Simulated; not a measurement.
## Deformation potentials of Ga2S3 (Cc) by GW

Wanted: gap changes of Ga2S3 (Cc) under several strains (per length; ions relaxed at each).

Program: an electronic-structure code. Level of theory: a semilocal functional, HSE06 and G0W0, plane waves, PAW. Results are calculated unless marked as measured.

Report form: the programs' logs are mostly left out.

**1. The structure**

The structure is monoclinic, space group Cc (No. 9). The conventional cell has a = 11.107 Å, b = 6.395 Å, c = 7.021 Å, α = 90.00°, β = 121.17°, γ = 90.00°. Nearest to Ga lie 4 S at 2.20 to 2.32 Å. S has 2 Ga at 2.20 Å nearest. Nearest to S lie 3 Ga at 2.30 to 2.32 Å. Nearest to S lie 3 Ga at 2.31 to 2.32 Å. Farther neighbours and most contacts between anions are not listed.

The cell is from the Crystallography Open Database; the positions were relaxed with LDA.

**2. Unstrained: LDA**

This step: DFT, LDA, plane waves, PAW; PAW set soft_1.

File input.yaml:

```yaml
crystal:
  lattice:
    - [5.5535, -3.1975, 0.0]
    - [5.5535, 3.1975, 0.0]
    - [-3.6339226554, 0.0, 6.0074160114]
  atoms:
    - { symbol: Ga, position: [0.6378964929, 0.4455364182, 0.1261152226] }
    - { symbol: Ga, position: [0.4455364182, 0.6378964929, 0.6261152226] }
    - { symbol: Ga, position: [0.2668688595, 0.1342642115, 0.1158693832] }
    - { symbol: Ga, position: [0.1342642115, 0.2668688595, 0.6158693832] }
    - { symbol: S, position: [0.9067392552, 0.0844144226, 0.9803411262] }
    - { symbol: S, position: [0.0844144226, 0.9067392552, 0.4803411262] }
    - { symbol: S, position: [0.4311756945, 0.2444801471, 0.5004112322] }
    - { symbol: S, position: [0.2444801471, 0.4311756945, 1.0004112322] }
    - { symbol: S, position: [0.5882546998, 0.7589497987, 0.0100730357] }
    - { symbol: S, position: [0.7589497987, 0.5882546998, 0.5100730357] }
kpoints:
  mp_grid: { grid: [4, 4, 4] }
  band_path:
    path:
      - [0.0, 0.0, 0.0]
      - [-0.36320096, 0.36320096, 0.0]
      - [-0.63679904, -0.36320096, 0.0]
      - [-0.5, -0.5, 0.0]
      - [-0.5, -0.5, 0.5]
      - [-0.72948728, -0.27051272, 0.5]
      - [-0.27051272, 0.27051272, 0.5]
      - [0.0, 0.0, 0.5]
    npoints: 1
hamiltonian:
  xc: lda
  pseudopotentials: { kind: paw, paw: { folder: soft_1 }, xc_functional: pbe }
scf:
  occupations: { method: fermi_dirac, width: 0.02 }
  n_extra_bands: 7
output:
  eigenvalues: true
```

On the command line:

```
> dft run input.yaml --threads 4 --pin off --max-ram 138240MiB --backend cuda --events-out ev --progress --plain --runs-dir out --devices 1 --max-vram 26GiB
```

It took 11 s on 1 × NVIDIA H100 80GB HBM3 (shared by 3 runs) with 4 threads of AMD EPYC 7R13 (Zen 3), shared host; peak memory 0.91 GiB; 6.1 s of CPU time.

Numbers from this step:

- gap: 1.696 eV
- valence top at: Γ
- conduction bottom at: Γ
- least direct gap: 1.696 eV

The gap is direct, at Γ.

**3. Unstrained: G0W0**

G0W0 replaces the xc potential by the self-energy, built once from these orbitals. Only a window of levels is corrected, while the sums run over the empty bands that the input names. This step takes PAW set soft_1 files.

This step: G0W0 on LDA, plane waves, PAW; PAW set soft_1.

input.yaml, the sections that differ from step 2:

```yaml
kpoints:
  mp_grid: { grid: [2, 2, 2] }
scf:
  occupations: { method: fixed }
gw:
  n_empty_bands: 802
  ecut_chi: 140
  qp_bands: [v3, c3]
  qp_kpoints: band_edges
  screening: { model: contour_deformation }
# crystal, hamiltonian: as in step 2
# output: removed
```

Run time: 23 s. Hardware: 1 × NVIDIA H100 80GB HBM3 (shared by 3 runs) with 4 threads; peak memory 2.2 GiB.

Numbers from this step:

```yaml
bands_summed: 846
rpa_eps_infinity_on_this_mesh_eigenvalues: 6.974, 7.139, 7.867
plane_waves_in_the_screening_matrix: 805
q_points_in_the_mesh: 8
g0w0_gap_on_the_mesh: 3.016 eV
k_of_the_valence_top: 0, 0, 0
k_of_the_conduction_bottom: 0, 0, 0
starting_gap_on_the_mesh: 1.693 eV
z_at_the_valence_top: 0.7371
z_at_the_conduction_bottom: 0.7727
least_direct_g0w0_gap_on_the_computed_points: 3.016 eV
```

The gap on the mesh goes from 1.69 eV to 3.02 eV, a correction of +1.32 eV. Between the two edge states, bare exchange in place of the xc potential would open the gap by 7.81 eV, and correlation takes back 6.48 eV.

**4. Unstrained: HSE06**

HSE06 mixes in a quarter of exact exchange at short range. Exchange couples all pairs of k points, which makes a full band path dear, so levels are read on the mesh and at chosen points.

This step: DFT, HSE06, plane waves, PAW; PAW set soft_1.

Edit input.yaml of step 3 so:

```diff
@@ -17,13 +17,21 @@
 kpoints:
-  mp_grid: { grid: [2, 2, 2] }
+  mp_grid: { grid: [4, 4, 2] }
+  band_path:
+    path:
+      - [0.0, 0.0, 0.0]
+      - [-0.36320096, 0.36320096, 0.0]
+      - [-0.63679904, -0.36320096, 0.0]
+      - [-0.5, -0.5, 0.0]
+      - [-0.5, -0.5, 0.5]
+      - [-0.72948728, -0.27051272, 0.5]
+      - [-0.27051272, 0.27051272, 0.5]
+      - [0.0, 0.0, 0.5]
+    npoints: 1
 hamiltonian:
-  xc: lda
-  pseudopotentials: { kind: paw, paw: { folder: soft_1 }, xc_functional: pbe }
+  xc: hse06
+  pseudopotentials: { kind: paw, paw: { folder: soft_1 } }
 scf:
   occupations: { method: fixed }
-gw:
-  n_empty_bands: 802
-  ecut_chi: 140
-  qp_bands: [v3, c3]
-  qp_kpoints: band_edges
-  screening: { model: contour_deformation }
+  n_extra_bands: 7
+output:
+  eigenvalues: true
```

It took 40 s on 1 × NVIDIA H100 80GB HBM3 (shared by 3 runs) with 4 threads; peak memory 1.4 GiB.

This step gave:

* gap: 3.046 eV
* valence top at: Γ
* conduction bottom at: Γ
* least direct gap: 3.046 eV
* exact-exchange fraction: 0.25

The gap stands +1.35 eV against LDA.

**5. Hydrostatic +1.0 %: LDA**

This step: DFT, LDA, plane waves, PAW; PAW set soft_1.

The cell differs from the one that the last finished run ended in (a 6.408 → 6.472 Å, b 6.408 → 6.472 Å, c 7.021 → 7.091 Å).

File input.yaml:

```yaml
crystal:
  lattice:
    - [5.609035, -3.229475, 0.0]
    - [5.609035, 3.229475, 0.0]
    - [-3.670261882, 0.0, 6.0674901715]
  atoms:
    - { symbol: Ga, position: [0.6380970711, 0.4458010409, 0.127626579] }
    - { symbol: Ga, position: [0.4458010409, 0.6380970711, 0.627626579] }
    - { symbol: Ga, position: [0.2657022248, 0.1362561714, 0.1164285488] }
    - { symbol: Ga, position: [0.1362561714, 0.2657022248, 0.6164285488] }
    - { symbol: S, position: [0.90604593, 0.0914295201, 0.9803630471] }
    - { symbol: S, position: [0.0914295201, 0.90604593, 0.4803630471] }
    - { symbol: S, position: [0.4253662859, 0.2493562714, 0.4986163641] }
    - { symbol: S, position: [0.2493562714, 0.4253662859, 0.9986163641] }
    - { symbol: S, position: [0.5812587516, 0.7592667328, 0.0097754608] }
    - { symbol: S, position: [0.7592667328, 0.5812587516, 0.5097754608] }
kpoints:
  mp_grid: { grid: [4, 4, 4] }
  band_path:
    path:
      - [0.0, 0.0, 0.0]
      - [-0.36320096, 0.36320096, 0.0]
      - [-0.63679904, -0.36320096, 0.0]
      - [-0.5, -0.5, 0.0]
      - [-0.5, -0.5, 0.5]
      - [-0.72948728, -0.27051272, 0.5]
      - [-0.27051272, 0.27051272, 0.5]
      - [0.0, 0.0, 0.5]
    npoints: 1
hamiltonian:
  xc: lda
  pseudopotentials: { kind: paw, paw: { folder: soft_1 }, xc_functional: pbe }
scf:
  occupations: { method: fermi_dirac, width: 0.02 }
  n_extra_bands: 7
output:
  eigenvalues: true
```

Wall time 12 s (1 × NVIDIA H100 80GB HBM3 (shared by 3 runs) with 4 threads); peak memory 0.91 GiB.

Numbers from this step:

| Property | Result |
| --- | --- |
| gap | 1.640 eV |
| valence top at | Γ |
| conduction bottom at | Γ |
| least direct gap | 1.640 eV |

The gap is direct, at Γ.

**6. Hydrostatic +1.0 %: G0W0**

This step: G0W0 on LDA, plane waves, PAW; PAW set soft_1.

input.yaml, the sections that differ from step 5:

```yaml
kpoints:
  mp_grid: { grid: [2, 2, 2] }
scf:
  occupations: { method: fixed }
gw:
  n_empty_bands: 802
  ecut_chi: 140
  qp_bands: [v3, c3]
  qp_kpoints: band_edges
  screening: { model: contour_deformation }
# crystal, hamiltonian: as in step 5
# output: removed
```

Run time: 24 s. Hardware: 1 × NVIDIA H100 80GB HBM3 (shared by 3 runs) with 4 threads; peak memory 2.2 GiB.

Numbers from this step:

```
bands summed                                 : 846
RPA ε∞ on this mesh (eigenvalues)            : 6.747, 6.951, 7.799
plane waves in the screening matrix          : 829
G0W0 gap on the mesh                         : 2.960 eV
k of the valence top                         : 0, 0, 0
k of the conduction bottom                   : 0, 0, 0
starting gap on the mesh                     : 1.637 eV
least direct G0W0 gap on the computed points : 2.960 eV
```

The gap on the mesh goes from 1.64 eV to 2.96 eV, a correction of +1.32 eV. Between the two edge states, bare exchange in place of the xc potential would open the gap by 7.75 eV, and correlation takes back 6.43 eV.

**7. Hydrostatic +1.0 %: HSE06**

This step: DFT, HSE06, plane waves, PAW; PAW set soft_1.

Edit input.yaml of step 6 so:

```diff
@@ -17,13 +17,21 @@
 kpoints:
-  mp_grid: { grid: [2, 2, 2] }
+  mp_grid: { grid: [4, 4, 2] }
+  band_path:
+    path:
+      - [0.0, 0.0, 0.0]
+      - [-0.36320096, 0.36320096, 0.0]
+      - [-0.63679904, -0.36320096, 0.0]
+      - [-0.5, -0.5, 0.0]
+      - [-0.5, -0.5, 0.5]
+      - [-0.72948728, -0.27051272, 0.5]
+      - [-0.27051272, 0.27051272, 0.5]
+      - [0.0, 0.0, 0.5]
+    npoints: 1
 hamiltonian:
-  xc: lda
-  pseudopotentials: { kind: paw, paw: { folder: soft_1 }, xc_functional: pbe }
+  xc: hse06
+  pseudopotentials: { kind: paw, paw: { folder: soft_1 } }
 scf:
   occupations: { method: fixed }
-gw:
-  n_empty_bands: 802
-  ecut_chi: 140
-  qp_bands: [v3, c3]
-  qp_kpoints: band_edges
-  screening: { model: contour_deformation }
+  n_extra_bands: 7
+output:
+  eigenvalues: true
```

It took 43 s on 1 × NVIDIA H100 80GB HBM3 (shared by 3 runs) with 4 threads; peak memory 1.4 GiB.

This step gave:

```yaml
gap: 2.982 eV
valence_top_at: Γ
conduction_bottom_at: Γ
least_direct_gap: 2.982 eV
```

The gap stands +1.34 eV against LDA.

**8. Hydrostatic +4.0 %: LDA**

This step: DFT, LDA, plane waves, PAW; PAW set soft_1.

The cell differs from the one that the last finished run ended in (a 6.472 → 6.665 Å, b 6.472 → 6.665 Å, c 7.091 → 7.302 Å).

File input.yaml:

```yaml
crystal:
  lattice:
    - [5.77564, -3.3254, 0.0]
    - [5.77564, 3.3254, 0.0]
    - [-3.7792795616, 0.0, 6.2477126519]
  atoms:
    - { symbol: Ga, position: [0.6384297187, 0.4468828539, 0.1316518326] }
    - { symbol: Ga, position: [0.4468828539, 0.6384297187, 0.6316518326] }
    - { symbol: Ga, position: [0.26284988, 0.1416449623, 0.1172428251] }
    - { symbol: Ga, position: [0.1416449623, 0.26284988, 0.6172428251] }
    - { symbol: S, position: [0.9048744553, 0.1126953613, 0.9825423053] }
    - { symbol: S, position: [0.1126953613, 0.9048744553, 0.4825423053] }
    - { symbol: S, position: [0.4068902528, 0.2650787824, 0.4933426405] }
    - { symbol: S, position: [0.2650787824, 0.4068902528, 0.9933426405] }
    - { symbol: S, position: [0.5599436345, 0.7592900987, 0.0080303965] }
    - { symbol: S, position: [0.7592900987, 0.5599436345, 0.5080303965] }
kpoints:
  mp_grid: { grid: [4, 4, 4] }
  band_path:
    path:
      - [0.0, 0.0, 0.0]
      - [-0.36320096, 0.36320096, 0.0]
      - [-0.63679904, -0.36320096, 0.0]
      - [-0.5, -0.5, 0.0]
      - [-0.5, -0.5, 0.5]
      - [-0.72948728, -0.27051272, 0.5]
      - [-0.27051272, 0.27051272, 0.5]
      - [0.0, 0.0, 0.5]
    npoints: 1
hamiltonian:
  xc: lda
  pseudopotentials: { kind: paw, paw: { folder: soft_1 }, xc_functional: pbe }
scf:
  occupations: { method: fermi_dirac, width: 0.02 }
  n_extra_bands: 7
output:
  eigenvalues: true
```

Run time: 14 s. Hardware: 1 × NVIDIA H100 80GB HBM3 (shared by 3 runs) with 4 threads; peak memory 0.91 GiB; 6.2 s of CPU time.

Numbers from this step:

| Property | Result |
| --- | --- |
| gap | 1.445 eV |
| valence top at | Γ |
| conduction bottom at | Γ |
| least direct gap | 1.445 eV |

The gap is direct, at Γ.

**9. Hydrostatic +4.0 %: G0W0**

This step: G0W0 on LDA, plane waves, PAW; PAW set soft_1.

input.yaml, the sections that differ from step 8:

```yaml
kpoints:
  mp_grid: { grid: [2, 2, 2] }
scf:
  occupations: { method: fixed }
gw:
  n_empty_bands: 802
  ecut_chi: 140
  qp_bands: [v3, c3]
  qp_kpoints: band_edges
  screening: { model: contour_deformation }
# crystal, hamiltonian: as in step 8
# output: removed
```

Wall time 22 s (1 × NVIDIA H100 80GB HBM3 (shared by 3 runs) with 4 threads); peak memory 2.4 GiB; 28 s of CPU time.

Numbers from this step:

- bands summed: 846
- RPA ε∞ on this mesh (eigenvalues): 6.305, 6.676, 7.808
- plane waves in the screening matrix: 905
- G0W0 gap on the mesh: 2.731 eV
- k of the valence top: 0, 0, 0
- k of the conduction bottom: 0, 0, 0
- starting gap on the mesh: 1.443 eV
- least direct G0W0 gap on the computed points: 2.731 eV

The gap on the mesh goes from 1.44 eV to 2.73 eV, a correction of +1.29 eV. Between the two edge states, bare exchange in place of the xc potential would open the gap by 7.55 eV, and correlation takes back 6.26 eV.

**10. Hydrostatic +4.0 %: HSE06**

This step: DFT, HSE06, plane waves, PAW; PAW set soft_1.

Edit input.yaml of step 9 so:

```diff
@@ -17,13 +17,21 @@
 kpoints:
-  mp_grid: { grid: [2, 2, 2] }
+  mp_grid: { grid: [4, 4, 2] }
+  band_path:
+    path:
+      - [0.0, 0.0, 0.0]
+      - [-0.36320096, 0.36320096, 0.0]
+      - [-0.63679904, -0.36320096, 0.0]
+      - [-0.5, -0.5, 0.0]
+      - [-0.5, -0.5, 0.5]
+      - [-0.72948728, -0.27051272, 0.5]
+      - [-0.27051272, 0.27051272, 0.5]
+      - [0.0, 0.0, 0.5]
+    npoints: 1
 hamiltonian:
-  xc: lda
-  pseudopotentials: { kind: paw, paw: { folder: soft_1 }, xc_functional: pbe }
+  xc: hse06
+  pseudopotentials: { kind: paw, paw: { folder: soft_1 } }
 scf:
   occupations: { method: fixed }
-gw:
-  n_empty_bands: 802
-  ecut_chi: 140
-  qp_bands: [v3, c3]
-  qp_kpoints: band_edges
-  screening: { model: contour_deformation }
+  n_extra_bands: 7
+output:
+  eigenvalues: true
```

Wall time 32 s (1 × NVIDIA H100 80GB HBM3 (shared by 3 runs) with 4 threads); peak memory 1.4 GiB; 69 s of CPU time.

Numbers from this step:

| Quantity | Value |
| --- | --- |
| gap | 2.746 eV |
| valence top at | Γ |
| conduction bottom at | Γ |
| least direct gap | 2.746 eV |

The gap stands +1.30 eV against LDA.

**11. Uniaxial along z +4.0 %: LDA**

This step: DFT, LDA, plane waves, PAW; PAW set soft_1.

The cell differs from the one that the last finished run ended in (a 6.665 → 6.408 Å, b 6.665 → 6.408 Å, c 7.302 → 7.228 Å, α 116.7 → 115.8°, β 116.7 → 115.8°).

File input.yaml:

```yaml
crystal:
  lattice:
    - [5.5535, -3.1975, 0.0]
    - [5.5535, 3.1975, 0.0]
    - [-3.6339226554, 0.0, 6.2477126519]
  atoms:
    - { symbol: Ga, position: [0.6377851262, 0.4469014267, 0.1277088642] }
    - { symbol: Ga, position: [0.4469014267, 0.6377851262, 0.6277088642] }
    - { symbol: Ga, position: [0.2686313705, 0.1357323591, 0.1157070365] }
    - { symbol: Ga, position: [0.1357323591, 0.2686313705, 0.6157070365] }
    - { symbol: S, position: [0.9119163865, 0.0853808452, 0.9933970419] }
    - { symbol: S, position: [0.0853808452, 0.9119163865, 0.4933970419] }
    - { symbol: S, position: [0.426114001, 0.2461876532, 0.4925691787] }
    - { symbol: S, position: [0.2461876532, 0.426114001, 0.9925691787] }
    - { symbol: S, position: [0.5844663433, 0.7554644884, 0.0034278786] }
    - { symbol: S, position: [0.7554644884, 0.5844663433, 0.5034278786] }
kpoints:
  mp_grid: { grid: [4, 4, 4] }
  band_path:
    path:
      - [0.0, 0.0, 0.0]
      - [-0.36320096, 0.36320096, 0.0]
      - [-0.63679904, -0.36320096, 0.0]
      - [-0.5, -0.5, 0.0]
      - [-0.5, -0.5, 0.5]
      - [-0.72948728, -0.27051272, 0.5]
      - [-0.27051272, 0.27051272, 0.5]
      - [0.0, 0.0, 0.5]
    npoints: 1
hamiltonian:
  xc: lda
  pseudopotentials: { kind: paw, paw: { folder: soft_1 }, xc_functional: pbe }
scf:
  occupations: { method: fermi_dirac, width: 0.02 }
  n_extra_bands: 7
output:
  eigenvalues: true
  write_density: true
  write_potential: true
  elf: true
  volumetric_format: npy
```

The job ended after 11 s (1 × NVIDIA H100 80GB HBM3 (shared by 3 runs) with 4 threads; peak memory 0.98 GiB; 6.2 s of CPU time).

Numbers from this step:

- gap: 1.491 eV
- valence top at: Γ
- conduction bottom at: Γ
- least direct gap: 1.491 eV

The gap is direct, at Γ.

**12. Uniaxial along z +4.0 %: G0W0**

This step: G0W0 on LDA, plane waves, PAW; PAW set soft_1.

input.yaml, the sections that differ from step 11:

```yaml
kpoints:
  mp_grid: { grid: [2, 2, 2] }
scf:
  occupations: { method: fixed }
gw:
  n_empty_bands: 802
  ecut_chi: 140
  qp_bands: [v3, c3]
  qp_kpoints: band_edges
  screening: { model: contour_deformation }
# crystal, hamiltonian: as in step 11
# output: removed
```

Wall time 28 s (1 × NVIDIA H100 80GB HBM3 (shared by 3 runs) with 4 threads); peak memory 2.3 GiB; 36 s of CPU time.

This step gave:

```
bands summed                                 : 846
RPA ε∞ on this mesh (eigenvalues)            : 7.000, 7.270, 8.216
plane waves in the screening matrix          : 841
G0W0 gap on the mesh                         : 2.773 eV
k of the valence top                         : 0, 0, 0
k of the conduction bottom                   : 0, 0, 0
starting gap on the mesh                     : 1.489 eV
least direct G0W0 gap on the computed points : 2.773 eV
```

The gap on the mesh goes from 1.49 eV to 2.77 eV, a correction of +1.28 eV. Between the two edge states, bare exchange in place of the xc potential would open the gap by 7.69 eV, and correlation takes back 6.40 eV.

**13. Uniaxial along z +4.0 %: HSE06**

This step: DFT, HSE06, plane waves, PAW; PAW set soft_1.

Edit input.yaml of step 12 so:

```diff
@@ -17,13 +17,21 @@
 kpoints:
-  mp_grid: { grid: [2, 2, 2] }
+  mp_grid: { grid: [4, 4, 2] }
+  band_path:
+    path:
+      - [0.0, 0.0, 0.0]
+      - [-0.36320096, 0.36320096, 0.0]
+      - [-0.63679904, -0.36320096, 0.0]
+      - [-0.5, -0.5, 0.0]
+      - [-0.5, -0.5, 0.5]
+      - [-0.72948728, -0.27051272, 0.5]
+      - [-0.27051272, 0.27051272, 0.5]
+      - [0.0, 0.0, 0.5]
+    npoints: 1
 hamiltonian:
-  xc: lda
-  pseudopotentials: { kind: paw, paw: { folder: soft_1 }, xc_functional: pbe }
+  xc: hse06
+  pseudopotentials: { kind: paw, paw: { folder: soft_1 } }
 scf:
   occupations: { method: fixed }
-gw:
-  n_empty_bands: 802
-  ecut_chi: 140
-  qp_bands: [v3, c3]
-  qp_kpoints: band_edges
-  screening: { model: contour_deformation }
+  n_extra_bands: 7
+output:
+  eigenvalues: true
```

Wall time 40 s (1 × NVIDIA H100 80GB HBM3 (shared by 3 runs) with 4 threads); peak memory 1.4 GiB; 65 s of CPU time.

Numbers from this step:

```
gap                  : 2.811 eV
valence top at       : Γ
conduction bottom at : Γ
least direct gap     : 2.811 eV
```

The gap stands +1.32 eV against LDA.

(Part 1 of 2 ends here.)

[Paths, hosts, dates, memory and timing lines, banners, echoed tables and standing remarks are left out of the program output.]

[Logs are printed without paths, hosts, clocks, repeated set-up lines and the standing remarks that a program may print on its own settings, such as how far it seeks lower states.]

[Runs of the session that timed out or met a known fault of the program may be left out.]

[Cells called generated may have been cut or substituted from an entry of the Crystallography Open Database or the Materials Project.]

[Hosts, paths, dates, database ids (printed as entryN), source tags and the programs' standing remarks are cut or masked in the printed files.]
